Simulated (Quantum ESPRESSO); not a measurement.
# Angle-resolved view of bilayer H-MoS2, part 3 of 7

Wanted: the bands by layer, the work function or ionisation potential, and valence spectra of bilayer H-MoS2.

What experiments report for this system:
- Spin–orbit splitting, valence band splitting at K from A-B exciton separation: 0.15 eV (photoluminescence; CVD monolayers stacked into twisted bilayers on SiO2/Si; difference of A and B exciton PL peaks, not a direct band splitting; includes exciton binding differences). “Precise control of the interlayer twist angle in large scale MoS2 homostructures”, 2020, pmc:7195481.
- Band energy, splitting of the two upper valence bands at Gamma (interlayer coupling of S pz): 720 meV (static ARPES, 80 eV photons; epitaxial bilayer on Ag(111); 70 K; Bilayer supported on metallic Ag(111), not freestanding). “Momentum-resolved linear dichroism in bilayer MoS2”, 2019, arxiv:1910.01848.
- Band energy, lower valence subband at Gamma, binding energy against Fermi level (approximate): 1.9 eV (ARPES; MBE-grown, nominal 1.4 ML, bilayer growth on graphene/Ir(111); 20 K; Mixed-thickness sample (1.4 ML total coverage); relative to the substrate-dependent Fermi level). “Narrow photoluminescence peak of epitaxial MoS2 on graphene/Ir(111)”, 2018, arxiv:1809.01886.

Quantum ESPRESSO 7.5; DFT, PBEsol, plane waves, ultrasoft GBRV pseudopotentials, scalar-relativistic (the session's first sound run).

So far, gap on the k-mesh (eV): step 3 (relaxing the atoms) 0.912.

### 4. Self-consistent run

The self-consistent run comes first.

Contents of scf.in:

```
&control
  calculation = 'scf'
  prefix = 'pes'
  outdir = './tmp'
  pseudo_dir = './pp'
  tprnfor = .true.
/
&system
  ibrav = 0
  nat = 6
  ntyp = 2
  ecutwfc = 40.0
  ecutrho = 200.0
  occupations = 'smearing'
  nbnd = 34
  smearing = 'fd'
  degauss = 0.00147
/
&electrons
  conv_thr = 3.6e-08
  mixing_beta = 0.3
  electron_maxstep = 120
  mixing_mode = 'local-TF'
/
ATOMIC_SPECIES
S 32.0600 s_pbesol_v1.4.uspp.F.UPF
Mo 95.9500 mo_pbesol_v1.uspp.F.UPF
CELL_PARAMETERS angstrom
 3.168999940 0.000000000 0.000000000
 -1.584499970 2.744433170 0.000000000
 0.000000000 0.000000000 24.292295430
ATOMIC_POSITIONS crystal
S 0.333333330 0.666666670 0.684242160
Mo 0.666666670 0.333333330 0.620724500
S 0.333333330 0.666666670 0.557213620
S 0.666666670 0.333333330 0.442786380
Mo 0.333333330 0.666666670 0.379275500
S 0.666666670 0.333333330 0.315757840
K_POINTS automatic
12 12 1 0 0 0
```

Command:

```
$ OMP_NUM_THREADS=1 mpirun -n 4 pw.x -nk 4 -in scf.in > scf.out
```

Output:

```text
[banner, memory and clock lines left out]
Program PWSCF v.7.5 starts

          URL

     Message from routine setup:
     using ibrav=0 with symmetry is DISCOURAGED, use correct ibrav instead

     G-vector sticks info

     bravais-lattice index     =            0
     lattice parameter (alat)  =       5.9885  a.u.
     unit-cell volume          =    1425.7391 (a.u.)^3
     number of atoms/cell      =            6
     number of atomic types    =            2
     number of electrons       =        52.00
     number of Kohn-Sham states=           34
     kinetic-energy cutoff     =      40.0000  Ry
     charge density cutoff     =     200.0000  Ry
     scf convergence threshold =      3.6E-08
     mixing beta               =       0.3000
     number of iterations used =            8  local-TF  mixing
     Exchange-correlation= SLA  PW   PSX  PSC
                           (   1   4  10   8   0   0   0)

     celldm(1)=   5.988542  celldm(2)=   0.000000  celldm(3)=   0.000000
     celldm(4)=   0.000000  celldm(5)=   0.000000  celldm(6)=   0.000000

     crystal axes: (cart. coord. in units of alat)
               a(1) = (   1.000000   0.000000   0.000000 )
               a(2) = (  -0.500000   0.866025   0.000000 )
               a(3) = (   0.000000   0.000000   7.665603 )

     reciprocal axes: (cart. coord. in units 2 pi/alat)
               b(1) = (  1.000000  0.577351 -0.000000 )
               b(2) = (  0.000000  1.154701  0.000000 )
               b(3) = (  0.000000 -0.000000  0.130453 )

     PseudoPot. # 1 for S  read from file:
     ./pp/s_pbesol_v1.4.uspp.F.UPF
     Pseudo is Ultrasoft + core correction, Zval =  6.0
     Generated by new atomic code, or converted to UPF format
     Using radial grid of  907 points,  6 beta functions with:
                l(1) =   0
                l(2) =   0
                l(3) =   1
                l(4) =   1
                l(5) =   2
                l(6) =   2
     Q(r) pseudized with  8 coefficients,  rinner =    1.300   1.300   1.300
                                                       1.300   1.300

     PseudoPot. # 2 for Mo read from file:
     ./pp/mo_pbesol_v1.uspp.F.UPF
     Pseudo is Ultrasoft + core correction, Zval = 14.0
     Generated by new atomic code, or converted to UPF format
     Using radial grid of  889 points,  6 beta functions with:
                l(1) =   0
                l(2) =   0
                l(3) =   1
                l(4) =   1
                l(5) =   2
                l(6) =   2
     Q(r) pseudized with  6 coefficients,  rinner =    1.000   1.000   1.000
                                                       1.000   1.000

     atomic species   valence    mass     pseudopotential
     S                 6.00    32.06000     S ( 1.00)
     Mo               14.00    95.95000     Mo( 1.00)

     12 Sym. Ops., with inversion, found

   Cartesian axes

     site n.     atom                  positions (alat units)
         1        S      tau(   1) = (  -0.0000000   0.5773500   5.2451288  )
         2        Mo     tau(   2) = (   0.5000000   0.2886750   4.7582276  )
         3        S      tau(   3) = (  -0.0000000   0.5773500   4.2713784  )
         4        S      tau(   4) = (   0.5000000   0.2886750   3.3942246  )
         5        Mo     tau(   5) = (  -0.0000000   0.5773500   2.9073754  )
         6        S      tau(   6) = (   0.5000000   0.2886750   2.4204742  )

     number of k points=    19  Fermi-Dirac smearing, width (Ry)=  0.0015
                       cart. coord. in units 2pi/alat
        k(    1) = (   0.0000000   0.0000000   0.0000000), wk =   0.0138889
        k(    2) = (   0.0000000   0.0962251   0.0000000), wk =   0.0833333
        k(    3) = (   0.0000000   0.1924502   0.0000000), wk =   0.0833333
        k(    4) = (   0.0000000   0.2886753   0.0000000), wk =   0.0833333
        k(    5) = (   0.0000000   0.3849004   0.0000000), wk =   0.0833333
        k(    6) = (   0.0000000   0.4811254   0.0000000), wk =   0.0833333
        k(    7) = (   0.0000000  -0.5773505   0.0000000), wk =   0.0416667
        k(    8) = (   0.0833333   0.1443376   0.0000000), wk =   0.0833333
        k(    9) = (   0.0833333   0.2405627   0.0000000), wk =   0.1666667
        k(   10) = (   0.0833333   0.3367878   0.0000000), wk =   0.1666667
        k(   11) = (   0.0833333   0.4330129   0.0000000), wk =   0.1666667
        k(   12) = (   0.0833333   0.5292380   0.0000000), wk =   0.1666667
        k(   13) = (   0.1666667   0.2886753   0.0000000), wk =   0.0833333
        k(   14) = (   0.1666667   0.3849004   0.0000000), wk =   0.1666667
        k(   15) = (   0.1666667   0.4811254   0.0000000), wk =   0.1666667
        k(   16) = (   0.1666667   0.5773505   0.0000000), wk =   0.0833333
        k(   17) = (   0.2500000   0.4330129   0.0000000), wk =   0.0833333
        k(   18) = (   0.2500000   0.5292380   0.0000000), wk =   0.1666667
        k(   19) = (   0.3333333   0.5773505   0.0000000), wk =   0.0277778

     Dense  grid:    68241 G-vectors     FFT dimensions: (  27,  27, 216)

     Smooth grid:    48473 G-vectors     FFT dimensions: (  25,  25, 192)

     Initial potential from superposition of free atoms

     starting charge      51.9979, renormalised to      52.0000

     negative rho (up, down):  3.146E-03 0.000E+00
     Starting wfcs are   42 randomized atomic wfcs

     per-process dynamical memory:    64.9 Mb

     Self-consistent Calculation

     iteration #  1     ecut=    40.00 Ry     beta= 0.30
     Davidson diagonalization with overlap
     ethr =  1.00E-02,  avg # of iterations =  2.2

     Threshold (ethr) on eigenvalues was too large:
     Diagonalizing with lowered threshold

     Davidson diagonalization with overlap
     ethr =  3.20E-04,  avg # of iterations =  3.1

     negative rho (up, down):  2.061E-03 0.000E+00

     total energy              =    -375.18939802 Ry
     estimated scf accuracy    <       0.21442945 Ry

     iteration #  2     ecut=    40.00 Ry     beta= 0.30
     Davidson diagonalization with overlap
     ethr =  4.12E-04,  avg # of iterations =  1.0

     negative rho (up, down):  4.760E-04 0.000E+00

     total energy              =    -375.11045027 Ry
     estimated scf accuracy    <       0.16028961 Ry

     iteration #  3     ecut=    40.00 Ry     beta= 0.30
     Davidson diagonalization with overlap
     ethr =  3.08E-04,  avg # of iterations =  2.0

     negative rho (up, down):  5.075E-04 0.000E+00

     total energy              =    -375.14447210 Ry
     estimated scf accuracy    <       0.02433078 Ry

     iteration #  4     ecut=    40.00 Ry     beta= 0.30
[...]
ethr =  6.64E-06,  avg # of iterations =  1.7

     negative rho (up, down):  1.121E-03 0.000E+00

     total energy              =    -375.14584612 Ry
     estimated scf accuracy    <       0.00182351 Ry

     iteration #  8     ecut=    40.00 Ry     beta= 0.30
     Davidson diagonalization with overlap
     ethr =  3.51E-06,  avg # of iterations =  2.4

     negative rho (up, down):  2.622E-03 0.000E+00

     total energy              =    -375.14612042 Ry
     estimated scf accuracy    <       0.00093532 Ry

     iteration #  9     ecut=    40.00 Ry     beta= 0.30
     Davidson diagonalization with overlap
     ethr =  1.80E-06,  avg # of iterations =  2.0

     negative rho (up, down):  3.051E-03 0.000E+00

     total energy              =    -375.14623331 Ry
     estimated scf accuracy    <       0.00027626 Ry

     iteration # 10     ecut=    40.00 Ry     beta= 0.30
     Davidson diagonalization with overlap
     ethr =  5.31E-07,  avg # of iterations =  2.6

     negative rho (up, down):  3.403E-03 0.000E+00

     total energy              =    -375.14634897 Ry
     estimated scf accuracy    <       0.00029720 Ry

     iteration # 11     ecut=    40.00 Ry     beta= 0.30
     Davidson diagonalization with overlap
     ethr =  5.31E-07,  avg # of iterations =  1.2

     negative rho (up, down):  3.330E-03 0.000E+00

     total energy              =    -375.14624159 Ry
     estimated scf accuracy    <       0.00024992 Ry

     iteration # 12     ecut=    40.00 Ry     beta= 0.30
     Davidson diagonalization with overlap
     ethr =  4.81E-07,  avg # of iterations =  2.0

     negative rho (up, down):  3.318E-03 0.000E+00

     total energy              =    -375.14627880 Ry
     estimated scf accuracy    <       0.00000463 Ry

     iteration # 13     ecut=    40.00 Ry     beta= 0.30
     Davidson diagonalization with overlap
     ethr =  8.91E-09,  avg # of iterations =  4.9

     negative rho (up, down):  3.407E-03 0.000E+00

     total energy              =    -375.14628094 Ry
     estimated scf accuracy    <       0.00000563 Ry

     iteration # 14     ecut=    40.00 Ry     beta= 0.30
     Davidson diagonalization with overlap
     ethr =  8.91E-09,  avg # of iterations =  3.0

     negative rho (up, down):  3.398E-03 0.000E+00

     total energy              =    -375.14628267 Ry
     estimated scf accuracy    <       0.00000356 Ry

     iteration # 15     ecut=    40.00 Ry     beta= 0.30
     Davidson diagonalization with overlap
     ethr =  6.84E-09,  avg # of iterations =  2.0

     negative rho (up, down):  3.397E-03 0.000E+00

     total energy              =    -375.14628304 Ry
     estimated scf accuracy    <       0.00000013 Ry

     iteration # 16     ecut=    40.00 Ry     beta= 0.30
     Davidson diagonalization with overlap
     ethr =  2.54E-10,  avg # of iterations =  4.1

     negative rho (up, down):  3.403E-03 0.000E+00

     End of self-consistent calculation

          k = 0.0000 0.0000 0.0000 (  6009 PWs)   bands (ev):

   -58.5257 -58.5257 -32.7072 -32.7071 -32.4838 -32.4838 -32.4838 -32.4837
   -12.1084 -11.8730 -10.7483 -10.3956  -3.9303  -3.1878  -0.5008  -0.5008
    -0.4885  -0.4885  -0.1622   0.6363   0.6363   0.6796   0.6796   1.1440
     2.0921   2.9740   5.0064   5.0064   5.0376   5.0376   5.2756   5.2756
     5.4190   5.4190

          k = 0.0000 0.0962 0.0000 (  6013 PWs)   bands (ev):

   -58.5230 -58.5230 -32.7018 -32.7017 -32.5112 -32.5112 -32.4900 -32.4899
   -12.0022 -11.7677 -10.7005 -10.3589  -3.8150  -3.0740  -0.7364  -0.7163
    -0.4738  -0.3928  -0.3754   0.1890   0.4674   0.5145   0.8637   1.4034
     2.0680   2.7628   4.8955   4.9180   5.0842   5.0853   5.1432   5.2254
     5.2405   5.3190

          k = 0.0000 0.1925 0.0000 (  6063 PWs)   bands (ev):

   -58.5157 -58.5157 -32.6870 -32.6869 -32.5856 -32.5856 -32.5069 -32.5069
   -11.6995 -11.4692 -10.5643 -10.2553  -3.5219  -2.8018  -1.2883  -1.2268
    -1.0117  -0.4954  -0.0956  -0.0595   0.0757   0.1260   0.9559   1.4580
     1.9026   2.1610   4.5535   4.7584   4.8121   4.8243   5.0226   5.1584
     5.6084   5.7110

          k = 0.0000 0.2887 0.0000 (  6060 PWs)   bands (ev):

   -58.5055 -58.5055 -32.6858 -32.6858 -32.6667 -32.6666 -32.5299 -32.5299
   -11.2484 -11.0304 -10.3621 -10.1061  -3.2622  -2.6946  -1.8673  -1.6272
    -1.5113  -1.1627  -0.3760  -0.3113   0.3358   0.3908   0.7453   1.1660
     1.4575   1.5602   4.3222   4.5476   4.7334   4.7464   5.0881   5.5610
     6.0146   6.1990

          k = 0.0000 0.3849 0.0000 (  6074 PWs)   bands (ev):

[...]
6.2982   6.5649

          k = 0.0000 0.4811 0.0000 (  6074 PWs)   bands (ev):

[...]
6.4430   6.7698

          k = 0.0000-0.5774 0.0000 (  6068 PWs)   bands (ev):

[...]
6.4845   6.8332

          k = 0.0833 0.1443 0.0000 (  6062 PWs)   bands (ev):

[...]
5.5514   5.6205

          k = 0.0833 0.2406 0.0000 (  6075 PWs)   bands (ev):

[...]
6.0034   6.1755

          k = 0.0833 0.3368 0.0000 (  6078 PWs)   bands (ev):

[...]
6.3258   6.6247

          k = 0.0833 0.4330 0.0000 (  6093 PWs)   bands (ev):

[...]
6.4009   6.8243

          k = 0.0833 0.5292 0.0000 (  6107 PWs)   bands (ev):

[...]
6.4714   6.7319

          k = 0.1667 0.2887 0.0000 (  6080 PWs)   bands (ev):

[...]
6.3978   6.7121

          k = 0.1667 0.3849 0.0000 (  6086 PWs)   bands (ev):

[...]
6.5619   7.0114

          k = 0.1667 0.4811 0.0000 (  6122 PWs)   bands (ev):

[...]
6.5527   7.0339

          k = 0.1667 0.5774 0.0000 (  6130 PWs)   bands (ev):

[...]
6.5585   6.9650

          k = 0.2500 0.4330 0.0000 (  6130 PWs)   bands (ev):

[...]
6.7341   7.1870

          k = 0.2500 0.5292 0.0000 (  6146 PWs)   bands (ev):

   -58.4816 -58.4816 -32.8139 -32.8139 -32.6909 -32.6909 -32.6184 -32.6184
    -9.8916  -9.8149  -9.7277  -9.6931  -3.2626  -3.1261  -2.9810  -2.8377
    -1.8744  -1.5771  -1.3077  -1.0644  -0.8548  -0.6002   0.1728   0.4979
     1.9196   2.0440   4.1198   4.1780   5.0441   5.5357   5.6040   5.8090
     6.9109   7.2155

          k = 0.3333 0.5774 0.0000 (  6180 PWs)   bands (ev):

   -58.4802 -58.4802 -32.7849 -32.7849 -32.7365 -32.7365 -32.6157 -32.6157
    -9.7693  -9.7693  -9.6715  -9.6715  -3.4081  -3.2645  -2.5412  -2.5412
    -2.0635  -1.8534  -1.4650  -1.4650  -0.6955  -0.6955   0.2114   0.2114
     2.1160   2.2447   3.8859   3.8859   4.9373   5.6832   5.8526   5.8526
     7.1917   7.1917

     the Fermi energy is     3.4109 ev

!    total energy              =    -375.14628307 Ry
     estimated scf accuracy    <       0.00000002 Ry
     smearing contrib. (-TS)   =      -0.00000000 Ry
     internal energy E=F+TS    =    -375.14628307 Ry

     The total energy is F=E-TS. E is the sum of the following terms:
     one-electron contribution =   -2673.36850847 Ry
     hartree contribution      =    1343.53654190 Ry
     xc contribution           =     -72.04145228 Ry
     ewald contribution        =    1026.72713578 Ry

     convergence has been achieved in  16 iterations

     negative rho (up, down):  3.403E-03 0.000E+00

     Forces acting on atoms (cartesian axes, Ry/au):

     atom    1 type  1   force =     0.00000000    0.00000000    0.00334983
     atom    2 type  2   force =    -0.00000000   -0.00000000    0.00316814
     atom    3 type  1   force =     0.00000000    0.00000000    0.00016264
     atom    4 type  1   force =     0.00000000   -0.00000000   -0.00016264
     atom    5 type  2   force =     0.00000000    0.00000000   -0.00316814
     atom    6 type  1   force =     0.00000000   -0.00000000   -0.00334983

     Total force =     0.006525     Total SCF correction =     0.000360

     XML data file, charge density, pseudopotentials, collected wavefunctions

                                        0.00s GPU  (     290 calls)
```

The job ended after 19 s (4 MPI ranks of AMD EPYC 9R45, shared host; 77 s of CPU time).

This step gave:

```
free energy : -5104.1252 eV
```

### 5. Planar potential and vacuum level

pp.x writes the bare plus Hartree potential and average.x takes its planar mean, whose flat part in the vacuum is the vacuum level.

Contents of pp.in:

```
&inputpp
  prefix = 'pes'
  outdir = './tmp'
  filplot = 'v.dat'
  plot_num = 11
/
```

Contents of average.in:

```
1
v.dat
1.0
400
3
3.779
```

Command:

```
$ OMP_NUM_THREADS=1 pp.x -in pp.in > pp.out
$ OMP_NUM_THREADS=1 average.x < average.in > average.out
```

Output:

```text
[banner, memory and clock lines left out]
Program POST-PROC v.7.5 starts

          URL

     ./tmp/pes.save/

     IMPORTANT: XC functional enforced from input :
     Exchange-correlation= PBESOL
                           (   1   4  10   8   0   0   0)
     Any further DFT definition will be discarded
     Please, verify this is what you really want

     G-vector sticks info

     negative rho (up, down):  3.403E-03 0.000E+00

     Calling punch_plot, plot_num =  11
     Writing data to file  v.dat
     Message from routine chdens:
     namelist plot not found or invalid, exiting
```

It took 2.7 s on 1 MPI rank.

This step gave:

* ionisation potential, upper face: 5.257 eV
* upper vacuum level less the lowest empty level (Kohn–Sham affinity): 4.345 eV
* ionisation potential, lower face: 5.257 eV

From the valence-band maximum. The planar mean, electrostatic potential by z:

```
z (Å)  planar mean, electrostatic potential (eV)
  0.0                                       5.26
  0.5                                       5.26
  1.0                                       5.26
  1.5                                       5.26
  2.0                                       5.26
  2.5                                       5.26
  3.0                                       5.26
  3.5                                       5.26
  4.0                                       5.26
  4.5                                       5.25
  5.0                                       5.24
  5.5                                       5.20
  6.0                                       4.99
  6.5                                       3.97
  7.0                                     -0.920
  7.5                                      -12.7
  8.0                                      -11.1
  8.5                                      -8.15
  9.0                                      -24.6
  9.5                                      -22.3
 10.0                                      -7.16
 10.5                                      -12.4
 11.0                                      -11.4
 11.5                                      0.255
 12.0                                       3.88
 12.5                                       3.11
 13.0                                      -3.99
 13.5                                      -14.1
 14.0                                      -8.82
 14.5                                      -11.6
 15.0                                      -27.4
 15.5                                      -17.2
 16.0                                      -6.88
 16.5                                      -13.9
 17.0                                      -8.15
 17.5                                       2.01
 18.0                                       4.59
 18.5                                       5.12
 19.0                                       5.23
 19.5                                       5.25
 20.0                                       5.25
 20.5                                       5.26
 21.0                                       5.26
 21.5                                       5.26
 22.0                                       5.26
 22.5                                       5.26
 23.0                                       5.26
 23.5                                       5.26
 24.0                                       5.26
```

(Part 3 of 7 ends here.)

[Logs are printed without paths, hosts, clocks, repeated set-up lines and the standing remarks that a program may print on its own settings, such as how far it seeks lower states.]

[Hosts, paths, dates, database ids (printed as entryN), source tags and the programs' standing remarks are cut or masked in the printed files.]

[Maps of the electrostatic potential energy from the unnamed code leave out the sawtooth potential of an applied field or a dipole correction, so their vacuum need not be flat; work functions include it.]
